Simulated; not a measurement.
# The (111) face of rock-salt CoO (slab Co5O6): surface electronic structure, part 2 of 3

Wanted: the bands by layer, the work function or ionisation potential, and valence spectra of the (111) face of rock-salt CoO (slab Co5O6).

DFT, PBE+U, plane-wave PAW, default files, scalar-relativistic.

So far: The starting structure; Layer-resolved bands, DOS and potential.

In doubt: warnings of the run leave room for a lower electronic state, so energies may not be the lowest and differences between runs may mislead.

## (2) Layer-resolved bands, DOS and potential (continued)

A(k,E), top over k along the path and E. Zero: Fermi level.

Ten even steps from '_' (0.08 eV⁻¹) to '@' (5.95 eV⁻¹), each cell a mean:
```
__________..::::::--::::::::::--::::..............__________
..::::::----------::..........::::------::..........::::::..
----------::::::::::::::::::::::::::------------------------
------::::....________........________....::::::::::::------
________________________..__________________________________
________________..::==========--::::..______________________
..........::::::::::..________::::....::::::::::::::........
..::::----::::--::..____________..--::::::::....::::::::....
****++======--::::::::::..::::----------====++++++++++++****
----==++++====++==------====----==++**++================----
::--::::::--====++**############++======--::::::::::....::::
++++====++++++======--==++==--------------::::::::--==++++++
....::----::::::::--====--====--::::::--==++++++++++==......
::--++++++====++**##############**++++++********++======--::
@@%%++----==++++**************************++++********##%%@@
----========----==--::......::------::::::--======++++==----
----========++==::..............::--======--::::::..::==----
********++**++====--------------====++++============++++****
**++++++++==========++++++++++======================++++++**
::::::::::::........::::::::::::......::------::::::::::::::
____________________________________..................______
____________________________________________________________
```
Columns: k along the path (Å⁻¹) from 0 to 3.29; rows upwards: E (eV) from -7.7 to 3.49.

A(k,E), middle over k along the path and E. Zero: Fermi level.

Values in eV⁻¹, 12 rows by 16 columns, each cell a mean:
```
3.4 3.1 2.9 2.9 2.4 2.7 2.7 2.7 2.7 2.5 2.6 2.4 2.3 2.5 3.1 3.5
3.8 3.7 4.0 4.4 4.4 4.3 4.2 4.2 4.0 4.1 4.1 4.0 3.9 3.8 3.7 3.7
0.3 0.3 0.3 0.3 0.5 0.8 1.1 1.0 0.7 0.4 0.3 0.3 0.3 0.3 0.3 0.3
0.4 0.5 0.5 0.3 0.4 0.4 0.8 0.6 0.4 0.3 0.5 0.8 1.0 0.8 0.5 0.4
2.8 2.0 1.9 2.5 2.6 2.5 2.2 2.4 2.4 2.6 2.8 2.6 2.6 2.7 2.4 2.8
5.3 6.1 6.3 5.8 5.9 5.8 5.5 5.5 5.9 5.7 4.7 4.4 4.3 4.6 5.0 5.2
4.0 3.7 3.5 3.6 3.7 4.8 5.6 5.4 4.5 3.9 4.3 4.1 3.7 3.8 4.3 4.1
4.6 4.4 4.7 5.5 5.8 6.4 6.4 6.5 6.2 6.1 6.2 6.2 6.6 5.8 4.7 4.6
3.8 5.0 4.9 3.8 4.1 3.1 2.8 2.9 3.4 3.7 3.6 4.5 4.8 4.9 4.9 3.8
3.9 3.0 3.7 5.1 4.3 4.1 3.9 3.9 4.1 4.2 4.0 3.1 2.7 2.9 3.0 4.0
6.0 5.8 5.2 4.0 3.8 3.6 3.4 3.5 3.8 4.2 4.6 4.4 4.5 4.6 5.4 5.7
1.2 1.3 1.3 1.3 1.3 1.3 1.2 1.3 1.3 1.3 1.4 1.8 1.8 1.9 1.6 1.4
```
Columns: k along the path (Å⁻¹) from 0 to 3.29; rows upwards: E (eV) from -7.7 to 3.49.

Peaks of A(k,E) at the labelled points: for each region the eleven nearest the zero at most, each over 6 % of that point's highest, and the highest may be left out; weight and spread sum the levels within three half widths or 0.3 eV, so near peaks share levels. Peaks of the spectral function, the first 40 of 99 rows:

```csv
point,weight on,E (eV),A (1/eV),weight near the peak,rms spread of levels (eV)
K,total,-2.46,14.7,7,0.16
K,total,-2.22,12.39,8,0.193
K,total,-2,12.7,6,0.129
K,total,-1.64,7.817,4,0.158
K,total,-1.5,9.686,4,0.144
K,total,-1.12,17.42,7,0.137
K,total,-0.86,12.62,9,0.187
K,total,-0.68,17.97,6,0.087
K,total,0,7.865,2,0.024
K,total,1.86,11.86,6,0.103
K,total,2.06,15.11,7,0.126
K,top,-3.78,9.282,4.172,0.103
K,top,-2.46,5.047,1.896,0.132
K,top,-2.22,3.619,2.594,0.192
K,top,-2,3.456,1.645,0.124
K,top,-1.12,4.326,1.44,0.115
K,top,-0.68,8.024,2.177,0.058
K,top,0,3.295,0.856,0.024
K,top,1.84,4.089,1.781,0.107
K,top,2.04,3.861,1.818,0.112
K,top,2.52,3.792,1.051,0.04
K,top,3.3,1.097,0.351,0.054
K,middle,-2.22,4.506,2.423,0.186
K,middle,-2,5.117,2.352,0.133
K,middle,-1.64,6.21,3.179,0.14
K,middle,-1.5,7.399,3.166,0.133
K,middle,-1.14,7.61,3.654,0.149
K,middle,-0.88,6.669,3.257,0.141
K,middle,0,0.964,0.209,0.024
K,middle,1.92,4.713,2.88,0.12
K,middle,2.06,6.275,2.88,0.12
K,middle,2.16,5.201,2.646,0.105
K,middle,2.6,6.506,1.742,0.038
Γ,total,-2.08,27.78,13,0.135
Γ,total,-1.86,17.66,12,0.147
Γ,total,-1.66,9.214,6,0.175
Γ,total,-1.44,12.53,6,0.141
Γ,total,-1.34,12.8,5,0.095
Γ,total,-0.76,8.879,2,0.007
Γ,total,-0.24,7.898,2,0.023
```

The DOS has structure finer than the step of the table below, so its rows give means over 1 eV, whole bins alone (the curve runs from -21.1 to 3.27 eV). Peaks (eV: height): total -17.5: 14.3, -5.7: 13.8, -3.8: 16.4, -1.4: 13.4; Co 3d -5.6: 7.06, -3.4: 9.01, -1.5: 8.54, 2.0: 10.1; O 2p -5.7: 6.29, -3.8: 7.45, -2.5: 5.82, -1.1: 5.07; Co 4s -18.3: 0.781, -6.5: 0.506, -2.6: 0.318, 2.5: 0.175; Co 4p* -5.7: 0.164, -5.2: 0.109, -3.8: 0.127, -2.5: 0.112.

* holds the states left over by the projection beside any projected weight of its own. The DOS by E, zero at the Fermi level; means over each step; values in states/eV/cell:

| E (eV) | total | Co 3d | O 2p | Co 4s | Co 4p* | O 2s |
| --- | --- | --- | --- | --- | --- | --- |
| -20 | 0.00120 | 0 | 0 | 4.4e-4 | 6.0e-7 | 7.6e-4 |
| -19 | 1.33 | 0.00917 | 0.00653 | 0.345 | 0.00239 | 0.961 |
| -18 | 8.97 | 0.345 | 0.0421 | 0.555 | 0.0175 | 7.99 |
| -17 | 1.70 | 0.0917 | 0.00994 | 0.0354 | 0.00378 | 1.55 |
| -16 | 0 | 0 | 0 | 0 | 0 | 0 |
| -15 | 0 | 0 | 0 | 0 | 0 | 0 |
| -14 | 0 | 0 | 0 | 0 | 0 | 0 |
| -13 | 0 | 0 | 0 | 0 | 0 | 0 |
| -12 | 0 | 0 | 0 | 0 | 0 | 0 |
| -11 | 0 | 0 | 0 | 0 | 0 | 0 |
| -10 | 0 | 0 | 0 | 0 | 0 | 0 |
| -9 | 0 | 0 | 0 | 0 | 0 | 0 |
| -8 | 0.204 | 0.0743 | 0.0984 | 0.0289 | 7.7e-4 | 0.00194 |
| -7 | 3.45 | 1.39 | 1.67 | 0.340 | 0.0224 | 0.0258 |
| -6 | 11.8 | 6.00 | 5.21 | 0.423 | 0.121 | 0.0810 |
| -5 | 8.49 | 4.59 | 3.56 | 0.176 | 0.0949 | 0.0783 |
| -4 | 12.7 | 6.97 | 5.32 | 0.134 | 0.106 | 0.120 |
| -3 | 10.8 | 5.82 | 4.51 | 0.224 | 0.0963 | 0.115 |
| -2 | 9.71 | 5.38 | 4.01 | 0.120 | 0.0941 | 0.107 |
| -1 | 9.92 | 5.15 | 4.53 | 0.0769 | 0.0886 | 0.0636 |
| 0 | 3.50 | 1.07 | 2.34 | 0.0154 | 0.0465 | 0.0229 |
| 1 | 0.495 | 0.170 | 0.317 | 9.7e-4 | 0.00498 | 0.00101 |
| 2 | 7.63 | 6.89 | 0.479 | 0.0857 | 0.0667 | 0.110 |

Simulated valence spectra by photon energy, shown to 13 eV, since a deeper line would dwarf them at some energies; the 100 % can be that line's tail at the edge; this run's widths, added to any smearing of the DOS itself: Gaussian 0.6 eV, Lorentzian 0.1 eV plus 0.05 an eV of depth. Intensity against binding energy, zero at the Fermi level; values in % of the maximum within 13 eV:

```csv
binding energy (eV),21.2 eV,40.8 eV,900 eV,1486.7 eV,9251.7 eV
-1,1.79,1.80,1.58,1.64,2.00
0,25.7,26.3,13.0,12.9,10.9
1,82.5,84.9,70.1,69.6,49.8
2,70.5,67.2,71.9,72.5,61.9
3,78.0,74.4,77.8,78.8,80.0
4,93.8,93.7,90.5,90.8,75.1
5,67.5,69.2,64.3,65.0,67.6
6,76.9,69.2,71.9,73.7,99.7
7,28.2,21.1,24.6,26.7,63.2
8,5.24,4.07,4.98,5.56,14.0
9,1.75,1.59,2.02,2.37,5.84
10,0.986,0.991,1.46,1.84,5.28
11,0.652,0.740,1.32,1.80,5.94
12,-,0.635,1.42,2.07,7.53
```

Maxima picked by a test of local sharpness, so broad peaks and shoulders can be missing; peaks within 0.45 eV of a curve's cut are left out. Valence peaks, by row:

```
photon energy (eV)  binding energy (eV)  height (% of the maximum within 13 eV)  main shell  its share (%)
              21.2                  5.7                                   81.82        O 2p          85.57
              21.2                 3.75                                     100        O 2p          84.41
              21.2                 2.55                                   77.69        O 2p          86.37
              21.2                  1.2                                   84.19        O 2p          84.06
              40.8                17.65                                   19.86        O 2s          91.19
              40.8                  5.6                                   79.71        O 2p          67.83
              40.8                 3.75                                     100        O 2p          67.15
              40.8                  2.5                                   74.95        O 2p          70.98
              40.8                  1.1                                   85.76        O 2p          69.73
               900                 17.8                                   91.92        O 2s          95.43
               900                 5.75                                   75.48       Co 3d          87.21
               900                 3.65                                     100       Co 3d          89.52
               900                 1.45                                   92.39       Co 3d           91.2
              1487                 17.8                                   151.3        O 2s          95.95
              1487                  5.8                                   76.92       Co 3d          83.29
              1487                 3.65                                     100       Co 3d          87.34
              1487                 1.45                                   92.19       Co 3d          89.45
              9252                17.85                                   641.5        O 2s          91.76
              9252                 5.95                                     100       Co 4s          60.62
              9252                 3.55                                   79.37       Co 3d          43.27
              9252                  2.7                                   82.11       Co 4s          45.26
              9252                  1.5                                   66.39       Co 3d          49.23
```

The planar mean, electrostatic potential oscillates, so the rows of the table below give means over windows of 2.53 Å about each position, cut where the curve ends. Its maxima inside the range that stand out by 2 % of the span (Å: eV): 8.4: -1.91, 11.0: -4.00, 11.8: -4.80, 13.5: -4.80, 14.3: -4.00, 16.9: -1.91. Its minima: 7.3: -14.1, 10.1: -13.5, 11.4: -5.63, 12.7: -13.6, 13.9: -5.63, 15.2: -13.5, 18.0: -14.1.

From the Fermi level. Table of planar mean, electrostatic potential by z; means over each step:

```csv
z (Å),"planar mean, electrostatic potential (eV)"
1.26,7.38
3.79,7.38
6.33,-1.60
8.86,-7.07
11.39,-7.66
13.92,-7.66
16.45,-7.07
18.98,-1.65
21.51,7.38
24.04,7.38
```

The intensity has structure finer than the step of the table below, so its rows give means over 1 eV, whole bins alone (the curve runs from -21.1 to 1.38 eV). Peaks (eV: height): O K -5.8: 84.7, -3.7: 99.9; O K, E along x -5.8: 93.2, -3.8: 105, -1.3: 84.3; O K, E along y -5.7: 90.6, -3.7: 110; O K, E along z -5.8: 70.2, -2.5: 99.4, -0.8: 109; Co L-alpha -3.6: 100.0, -1.5: 91.4.

Shapes are the site's partial DOS without matrix elements, which overweights lines from ligand s bands. The intensity by emission energy less the core level's binding energy, zero at the Fermi level; means over each step; values in % of the unpolarised maximum:

```
emission energy less the core level's binding energy (eV)    O K  O K, E along x  O K, E along y  O K, E along z  Co L-alpha
                                                      -20  0.175           0.154           0.154           0.217       0.524
                                                      -19  0.325           0.246           0.246           0.482        1.20
                                                      -18  0.572           0.374           0.374           0.967        2.61
                                                      -17  0.429           0.294           0.294           0.698        1.91
                                                      -16  0.287           0.260           0.260           0.342       0.854
                                                      -15  0.301           0.296           0.296           0.312       0.657
                                                      -14  0.357           0.360           0.360           0.352       0.677
                                                      -13  0.447           0.456           0.455           0.431       0.790
                                                      -12  0.587           0.602           0.601           0.559       0.994
                                                      -11  0.818           0.841           0.839           0.773        1.34
                                                      -10   1.25            1.28            1.28            1.17        1.96
                                                       -9   2.27            2.32            2.33            2.15        3.34
                                                       -8   7.34            7.26            7.43            7.33        8.29
                                                       -7   34.0            34.6            34.2            33.1        29.2
                                                       -6   77.0            83.6            81.6            65.9        66.6
                                                       -5   69.4            75.0            74.5            58.7        72.1
                                                       -4   89.5            94.9            97.6            75.9        91.9
                                                       -3   83.1            74.7            80.9            93.6        84.5
                                                       -2   74.4            71.1            70.1            82.2        80.0
                                                       -1   77.2            70.4            64.5            96.5        68.0
                                                        0   28.9            21.5            20.9            42.8        18.4
```

Window up to 3.3 eV. Shell moments, by row:

```
element  shell  occupied states an atom  centre of occupied part (eV)  rms width of occupied part (eV)  centre up to the window's top (eV)  rms width up to the window's top (eV)
      O     2s                    1.852                        -17.13                            3.319                               -16.7                                  4.351
      O     2p                     5.05                        -3.629                            2.046                              -3.203                                  2.445
     Co     4s                   0.4938                        -9.992                            6.677                              -9.022                                  7.236
     Co    4p*                   0.1347                        -4.126                            3.213                              -2.886                                   3.84
     Co     3d                    7.284                        -3.794                            2.371                              -2.293                                  3.348
```

The broadened DOS, unweighted empty DOS by E, zero at the Fermi level; read off at these points:

```csv
E (eV),"broadened DOS, unweighted empty DOS (states/eV/cell)"
-0.93,5.7e-4
-0.82,0.00238
-0.72,0.00860
-0.53,0.0735
-0.42,0.175
-0.33,0.364
-0.23,0.664
-0.03,1.52
0.07,1.93
0.17,2.21
0.28,2.29
0.47,1.93
0.57,1.60
0.68,1.26
0.78,0.942
0.97,0.482
1.07,0.380
1.18,0.409
1.27,0.627
1.48,1.89
1.57,3.01
1.68,4.39
1.77,5.87
1.98,8.31
2.08,8.97
2.17,9.22
2.27,9.14
2.48,8.42
2.58,7.96
2.67,7.48
```

The spectra weight each projected shell by its atomic cross section (Dirac–Hartree–Slater) and angular factor, for linear light with the analyser at 30° from the polarisation. Broadening, on top of any smearing of the DOS itself: a Gaussian of 0.6 eV and a Lorentzian of 0.1 eV plus 0.05 times the binding energy (full widths), Fermi edge at 20 K. Each atom is damped by exp[−depth/(λ cos θ)], θ = 60° from the normal, λ from the universal curve. Curves are cut 10 eV under the photon energy, above any shell that the free atom's threshold puts out of reach, or at the lower edge of the window: 11.2 eV at 21.2 eV, 21.1 eV at 40.8 eV, 21.1 eV at 900 eV, 21.1 eV at 1486.7 eV and 21.1 eV at 9251.7 eV. A star in tables and legends marks shells that hold the states left over by the projection (0.7 % of the filled ones), a stand-in for orbitals that the files don't project on. Dipole terms alone, which is rough above 3 keV; no background, satellites or final-state effects.

How the area divides among the shells (%):

```
shell  21.2 eV  40.8 eV  900 eV  1486.7 eV  9251.7 eV
 O 2s      0.0      7.3    29.6       40.9       70.3
 O 2p     85.5     63.9     5.7        4.4        1.0
Co 4s      0.1      0.2     1.7        3.3       19.9
Co 3d     14.3     28.6    62.9       51.2        8.6
```

Regions along c: top from 15.8 to 22.5 Å, middle from 9.9 to 15.4 Å.

The largest force component on a free atom is 0.046 eV/Å, a little over the usual target of 0.03 eV/Å. At the Fermi level the DOS is 3.54 states/eV a cell, and on the broadened curves O 2p holds 65 % of the total there.

Cost of the run (SCF, states at listed k-points and DOS, PBE+U, spin-polarised, Co5O6, 11 atoms, k-mesh 18×18×1, cutoff 420 eV): 9.5 min of wall time on 8 threads of Arm Neoverse V2, shared host.

[end of part 2 of 3]

[Logs are printed without paths, hosts, clocks, repeated set-up lines and the standing remarks that a program may print on its own settings, such as how far it seeks lower states.]

[Hosts, paths, dates, database ids (printed as entryN), source tags and the programs' standing remarks are cut or masked in the printed files.]

[Maps of the electrostatic potential energy from the program leave out the sawtooth potential of an applied field or a dipole correction, so their vacuum need not be flat; work functions include it.]
